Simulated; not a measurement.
# Angle-resolved view of bilayer NdI2, part 2 of 2

How far below the vacuum do the levels of bilayer NdI2 lie, and where along the normal do they sit? Spin–orbit coupling is left out of the bands unless a step names it.

DFT, PBEsol+U, plane-wave PAW, default files, scalar-relativistic.

So far, work function, upper face (eV): step 3 (relaxing the atoms) 4.76.

In doubt: a part-filled 4f shell, where there is one, can sit in one of many states, so energies may not be the lowest and differences between runs may mislead; derivatives with an open 4f shell can jump between states, which bears on forces and vibrations.

## (4) Layer-resolved bands, DOS and potential (continued)

Broadened DOS, unweighted empty DOS against E, zero at the Fermi level; read off at these points:

E (eV), broadened DOS, unweighted empty DOS (states/eV/cell) and a bar:
```
    -0.93       0.00 
    -0.82       0.00 
    -0.72       0.00 
    -0.62       0.00 
    -0.53       0.00 
    -0.42       0.01 
    -0.33       0.03 
    -0.23       0.05 #
    -0.12       0.09 #
    -0.03       0.14 ##
     0.07       0.20 ##
     0.17       0.27 ###
     0.28       0.36 ####
     0.38       0.49 #####
     0.47       0.67 #######
     0.57       0.89 ##########
     0.68       1.14 ############
     0.78       1.37 ###############
     0.88       1.56 #################
     0.97       1.70 ##################
     1.07       1.79 ###################
     1.18       1.88 ####################
     1.27       1.98 #####################
     1.38       2.09 #######################
     1.48       2.20 ########################
     1.57       2.26 ########################
     1.68       2.30 #########################
     1.77       2.36 #########################
     1.88       2.48 ###########################
     1.98       2.64 ############################
     2.08       2.76 ##############################
     2.17       2.78 ##############################
     2.27       2.71 #############################
     2.38       2.58 ############################
     2.48       2.47 ###########################
     2.58       2.45 ##########################
```

The spectra weight each projected shell by its atomic cross section (Dirac–Hartree–Slater) and angular factor, for linear light with the analyser at 30° from the polarisation. Broadening, on top of any smearing of the DOS itself: a Gaussian of 0.15 eV and a Lorentzian of 0.1 eV plus 0 times the binding energy (full widths), Fermi edge at 300 K. Each atom is damped by exp[−depth/(λ cos θ)], θ = 0° from the normal, λ from the universal curve. Curves are cut 10 eV under the photon energy, above any shell that the free atom's threshold puts out of reach, or at the lower edge of the window: 11.2 eV at 21.2 eV, 19.8 eV at 150 eV, 19.8 eV at 1486.7 eV, 19.8 eV at 2150 eV and 19.8 eV at 9251.7 eV. A star in tables and legends marks shells that hold the states left over by the projection (0.4 % of the filled ones), a stand-in for orbitals that the files don't project on. Dipole terms alone, which is rough above 3 keV; no background, satellites or final-state effects.

How the area divides among the shells (%):

| shell | 21.2 eV | 150 eV | 1486.7 eV | 2150 eV | 9251.7 eV |
| --- | --- | --- | --- | --- | --- |
| I 5s | 0.0 | 7.1 | 15.0 | 16.8 | 28.4 |
| I 5p | 86.2 | 5.9 | 30.3 | 32.3 | 28.1 |
| Nd 5p | 0.0 | 5.2 | 35.4 | 39.4 | 41.8 |
| Nd 5d | 8.7 | 0.1 | 2.5 | 2.2 | 0.6 |
| Nd 4f | 5.0 | 81.6 | 16.5 | 8.9 | 0.5 |

Cross sections used, in Mb an electron:

| shell | 21.2 eV | 150 eV | 1486.7 eV | 2150 eV | 9251.7 eV |
| --- | --- | --- | --- | --- | --- |
| I 5s | - | 0.030 | 9.6e-4 | 4.9e-4 | 2.8e-5 |
| I 5p | 1.9 | 0.016 | 7.5e-4 | 3.7e-4 | 1.2e-5 |
| Nd 5p | - | 0.031 | 0.0016 | 8.2e-4 | 3.2e-5 |
| Nd 5d | 2.7 | 0.0052 | 5.4e-4 | 2.2e-4 | 2.5e-6 |
| Nd 4f | 0.37 | 0.59 | 0.0014 | 3.5e-4 | 7.7e-7 |

Regions along c: top from 15.4 to 22.2 Å, middle from 10.7 to 15.4 Å.

States with weight above 0.08 nearest the zero at M of the zone, within the window kept, -5.1 to 3.5 eV (levels that the program groups as degenerate share a row):

| E (eV) | weight, total | weight, top | weight, middle | spin |
| --- | --- | --- | --- | --- |
| -3.48 | 2.00 | 0.40 | 1.20 | down |
| -1.89 | 2.00 | 0.64 | 0.72 | up |
| -1.81 | 2.00 | 0.62 | 0.76 | down |
| -0.54 | 2.00 | 0.98 | 0.04 | up |
| -0.52 | 2.00 | 0.98 | 0.04 | up |
| -0.42 | 2.00 | 0.99 | 0.01 | up |
| -0.34 | 2.00 | 0.97 | 0.07 | up |
| 1.71 | 2.00 | 0.59 | 0.82 | up |
| 2.03 | 2.00 | 0.58 | 0.84 | down |
| 3.38 | 2.00 | 0.58 | 0.83 | up |

States with weight above 0.08 nearest the zero at X of the zone, within the window kept, -5.1 to 3.5 eV (levels that the program groups as degenerate share a row):

| E (eV) | weight, total | weight, top | weight, middle | spin |
| --- | --- | --- | --- | --- |
| -2.13 | 2.00 | 0.51 | 0.98 | up |
| -2.06 | 2.00 | 0.50 | 1.00 | down |
| -1.50 | 2.00 | 0.69 | 0.62 | up |
| -1.35 | 2.00 | 0.63 | 0.74 | down |
| -0.62 | 2.00 | 0.96 | 0.09 | up |
| -0.52 | 2.00 | 0.97 | 0.06 | up |
| -0.50 | 2.00 | 0.99 | 0.03 | up |
| -0.14 | 2.00 | 0.94 | 0.12 | up |
| 0.66 | 2.00 | 0.84 | 0.33 | up |
| 1.23 | 2.00 | 0.84 | 0.32 | down |

The largest force component on a free atom is 0.085 eV/Å. The relaxation held a dispersion term that this run leaves out, so the two needn't agree; the term doesn't enter the levels. At the Fermi level the DOS is 0.61 states/eV a cell, and on the broadened curves Nd 4f holds 82 % of the total there.

## (5) Core holes

System of this step: NdI2. The cell holds 24 atoms: 16 I and 8 Nd. Its edges and angles: a = 7.769 Å, b = 7.769 Å, c = 26.063 Å, α = 90.0°, β = 90.0°, γ = 90.0°. It derives from NdI2. How the cell was made: sheets cut from a layered crystal; 2 sheets. Regions: L1, 4 atoms (4 I); L2, 4 atoms (4 Nd); L3, 4 atoms (4 I); rest, 12 atoms (8 I and 4 Nd). Vacuum lies along c.

Core levels are what XPS measures. Each chosen atom gets a core hole in a self-consistent pass of its own, in a cell repeated 2×2×1 to part the hole from its images.

input.yaml reads:

```yaml
crystal:
  lattice:
    - [7.769359904, 0.0, 0.0]
    - [0.0, 7.769359904, 0.0]
    - [0.0, 0.0, 26.0630036789]
  atoms:
    - { symbol: I, position: [0.2469568107, 0.25, 0.6997098488] }
    - { symbol: I, position: [0.2469568107, 0.75, 0.6997098488] }
    - { symbol: I, position: [0.7469568107, 0.25, 0.6997098488] }
    - { symbol: I, position: [0.7469568107, 0.75, 0.6997098488] }
    - { symbol: Nd, position: [2.02081e-05, 0.0, 0.626454396], spin: 3.0 }
    - { symbol: Nd, position: [2.02081e-05, 0.5, 0.626454396], spin: 3.0 }
    - { symbol: Nd, position: [0.5000202081, 0.0, 0.626454396], spin: 3.0 }
    - { symbol: Nd, position: [0.5000202081, 0.5, 0.626454396], spin: 3.0 }
    - { symbol: I, position: [0.2530230473, 0.25, 0.5543925955] }
    - { symbol: I, position: [0.2530230473, 0.75, 0.5543925955] }
    - { symbol: I, position: [0.7530230473, 0.25, 0.5543925955] }
    - { symbol: I, position: [0.7530230473, 0.75, 0.5543925955] }
    - { symbol: I, position: [0.0030227513, 0.0, 0.4456069779] }
    - { symbol: I, position: [0.0030227513, 0.5, 0.4456069779] }
    - { symbol: I, position: [0.5030227513, 0.0, 0.4456069779] }
    - { symbol: I, position: [0.5030227513, 0.5, 0.4456069779] }
    - { symbol: Nd, position: [0.2500201185, 0.25, 0.3735459166], spin: 3.0 }
    - { symbol: Nd, position: [0.2500201185, 0.75, 0.3735459166], spin: 3.0 }
    - { symbol: Nd, position: [0.7500201185, 0.25, 0.3735459166], spin: 3.0 }
    - { symbol: Nd, position: [0.7500201185, 0.75, 0.3735459166], spin: 3.0 }
    - { symbol: I, position: [-0.0030429359, 0.0, 0.3002902652] }
    - { symbol: I, position: [-0.0030429359, 0.5, 0.3002902652] }
    - { symbol: I, position: [0.4969570641, 0.0, 0.3002902652] }
    - { symbol: I, position: [0.4969570641, 0.5, 0.3002902652] }
magnetization:
  spin_polarized: true
kpoints:
  mp_grid: { grid: [6, 6, 1] }
scf:
  occupations: { method: fermi_dirac, width: 0.05 }
  n_extra_bands: 8
hamiltonian:
  xc: pbesol
  pseudopotentials: { kind: paw }
  hubbard:
    projectors: ortho-atomic
    sites: [{ species: Nd, l: f, u_eff: 6 }]
output:
  forces: true
  write_potential: true
  volumetric_format: []
  core_levels: { shells: { I: "3d" }, counted_from: fermi_level }
```

The run is started by

```sh
$ dft run input.yaml --threads 4 --pin off --max-ram 14336MiB --backend cpu --events-out ev --progress --plain --runs-dir out
```

It took 0.14 s on 4 threads of Arm Neoverse V1, shared host; peak memory 0.093 GiB.

The run ended with an error.

The program's message: “Error: inconsistent input (scf.n_extra_bands): n_bands = 200 cannot host the net starting moment |Σ_I m_I| = 24.0000 μB: with N_el = 384 the majority spin channel must hold (N_el + |M|)/2 = 204.0000 e …”

## (6) Other settings

This step: DFT, PBEsol+U, plane-wave PAW, default files, scalar-relativistic; changed: scf.mixing.algorithm = "broyden", scf.mixing.beta = 0.5, scf.mixing.ndim = 4, hamiltonian.dispersion = "d3bjatm".

System of this step: NdI2. The cell holds 6 atoms: 4 I and 2 Nd. Cell: a = 3.885 Å, b = 3.885 Å, c = 26.063 Å, α = 90.0°, β = 90.0°, γ = 90.0°. It derives from NdI2. How the cell was made: sheets cut from a layered crystal; 2 sheets. Regions: L1, 1 atom (1 I); L2, 1 atom (1 Nd); L3, 1 atom (1 I); rest, 3 atoms (2 I and 1 Nd). Vacuum lies along c.

Some settings are changed to see whether the read-outs move.

input.yaml reads:

```yaml
crystal:
  lattice:
    - [3.884679952, 0.0, 0.0]
    - [0.0, 3.884679952, 0.0]
    - [0.0, 0.0, 26.0630036789]
  atoms:
    - { symbol: I, position: [0.4939136214, 0.5, 0.6997098488] }
    - { symbol: Nd, position: [4.04162e-05, 0.0, 0.626454396], spin: 3.0 }
    - { symbol: I, position: [0.5060460946, 0.5, 0.5543925955] }
    - { symbol: I, position: [0.0060455025, 0.0, 0.4456069779] }
    - { symbol: Nd, position: [0.5000402371, 0.5, 0.3735459166], spin: 3.0 }
    - { symbol: I, position: [-0.0060858718, 0.0, 0.3002902652] }
magnetization:
  spin_polarized: true
kpoints:
  mp_grid: { grid: [10, 10, 1] }
scf:
  occupations: { method: fermi_dirac, width: 0.05 }
  n_extra_bands: 12
  mixing: { algorithm: broyden, beta: 0.5, ndim: 4 }
hamiltonian:
  xc: pbesol
  pseudopotentials: { kind: paw }
  hubbard:
    projectors: ortho-atomic
    sites: [{ species: Nd, l: f, u_eff: 6 }]
  dispersion: d3bjatm
output:
  forces: true
  write_potential: true
  volumetric_format: []
  dos:
    projected: true
    de: 0.05
    e_range: [-30, 12]
    method: { smearing: { sigma: 0.15, scheme: gaussian } }
```

Run time: 7.6 min. Hardware: 4 threads; peak memory 2.1 GiB.

This step gave:

| Item | Value |
| --- | --- |
| free energy | -44209.0397 eV |
| energy at zero smearing | -44209.0375 eV |
| smearing term TS | 0.004457 eV |
| site moments | -0.02796, 3.890, -0.02841, -0.02841, 3.890, -0.02796 μB |
| DOS at the Fermi level | 0.6155 states/eV/cell |

This run's widths, added to any smearing of the DOS itself: Gaussian 0.2 eV, Lorentzian 0.2 eV. Table of intensity by binding energy, zero at the Fermi level; values in % of the maximum within 13 eV:

| binding energy (eV) | 21.2 eV | 100 eV | 400 eV | 1486.7 eV | 9251.7 eV |
| --- | --- | --- | --- | --- | --- |
| -1 | 0.929 | 1.04 | 1.06 | 1.28 | 0.299 |
| 0 | 7.27 | 16.9 | 17.0 | 17.6 | 1.48 |
| 1 | 8.58 | 13.0 | 13.1 | 14.7 | 2.40 |
| 2 | 97.0 | 4.68 | 7.42 | 40.7 | 35.5 |
| 3 | 64.9 | 2.22 | 4.06 | 26.3 | 23.7 |
| 4 | 79.3 | 2.26 | 4.48 | 31.4 | 28.5 |
| 5 | 19.7 | 0.558 | 1.16 | 8.16 | 7.53 |
| 6 | 1.60 | 0.117 | 0.167 | 0.770 | 0.677 |
| 7 | 0.709 | 0.0753 | 0.100 | 0.410 | 0.375 |
| 8 | 0.416 | 0.0571 | 0.0751 | 0.310 | 0.312 |
| 9 | 0.276 | 0.0487 | 0.0657 | 0.297 | 0.341 |
| 10 | 0.198 | 0.0488 | 0.0695 | 0.363 | 0.478 |
| 11 | 0.149 | 0.0674 | 0.104 | 0.636 | 0.952 |
| 12 | - | 0.271 | 0.441 | 3.02 | 5.02 |
| 13 | - | 3.27 | 5.65 | 40.1 | 68.7 |
| 14 | - | 0.156 | 0.275 | 2.00 | 3.12 |
| 15 | - | 0.133 | 0.261 | 2.16 | 2.72 |
| 16 | - | 3.18 | 6.80 | 60.8 | 72.1 |
| 17 | - | 1.02 | 2.17 | 19.3 | 22.9 |
| 18 | - | 0.892 | 1.90 | 16.9 | 20.0 |
| 19 | - | 0.0693 | 0.140 | 1.19 | 1.41 |

Spectra as before, but with a recipe of its own (widths, and in some runs the light), which changes peak heights and what is resolved: Gaussian 0.2 eV, Lorentzian 0.2 eV plus 0 times the binding energy, unpolarised light, analyser at 54.7°, emission 30° from the normal, Fermi edge at 300 K; some photon energies differ too.

The two runs compared:

| quantity | this run | base run | difference |
| --- | --- | --- | --- |
| work function, upper face (eV) | 4.7528 | 4.7527 | 1.0e-4 |
| work function, lower face (eV) | 4.7528 | 4.7527 | 1.0e-4 |
| DOS at the Fermi level (states/eV/cell) | 0.6155 | 0.615 | 5.0e-4 |

The work function move by 0.00 eV at most against the base run, so this change doesn't matter for them.

## (7) What came out

```json
{
  "work function": "4.75 eV"
}
```

**Reading.** The Fermi level of bilayer NdI2 lies 4.75 eV below the vacuum. At 21.2 eV the valence spectrum has its highest listed peaks within 10.8 eV at 0.5 eV (Nd 4f), 1.9 eV (I 5p), 2.2 eV (I 5p), 3.5 eV (I 5p) and 4.0 eV (I 5p). At 1486.7 eV the valence spectrum has its highest listed peaks within 13 eV at 0.5 eV (Nd 4f), 1.9 eV (I 5p), 2.2 eV (I 5p), 3.5 eV (I 5p) and 12.8 eV (I 5s). The shell named is the one with most of the intensity, cross sections included, not always the one with most states there. In the main run, from 1486.7 eV towards hard X-rays the I 5s share grows by 13 points, as its cross section falls more slowly with photon energy than those of the shells it gains on. The state is magnetic, reached from one typed start. The structure comes from a computed Materials Project entry, not from a measurement. The in-plane lattice is the parent's, not this functional's own. Runs of this task that aren't shown: a grid-writing step. Band theory can't give the multiplets or the screened and unscreened peaks that open f shells show in photoemission, so the f part is a rough guide. Small or evenly spaced maxima in the DOS and spectra can be ripples of the k-mesh. Spin–orbit coupling is left out, which matters for the heavy atoms here.

[Logs are printed without paths, hosts, clocks, repeated set-up lines and the standing remarks that a program may print on its own settings, such as how far it seeks lower states.]

[Hosts, paths, dates, database ids (printed as entryN), source tags and the programs' standing remarks are cut or masked in the printed files.]

[Maps of the electrostatic potential energy from the program leave out the sawtooth potential of an applied field or a dipole correction, so their vacuum need not be flat; work functions include it.]
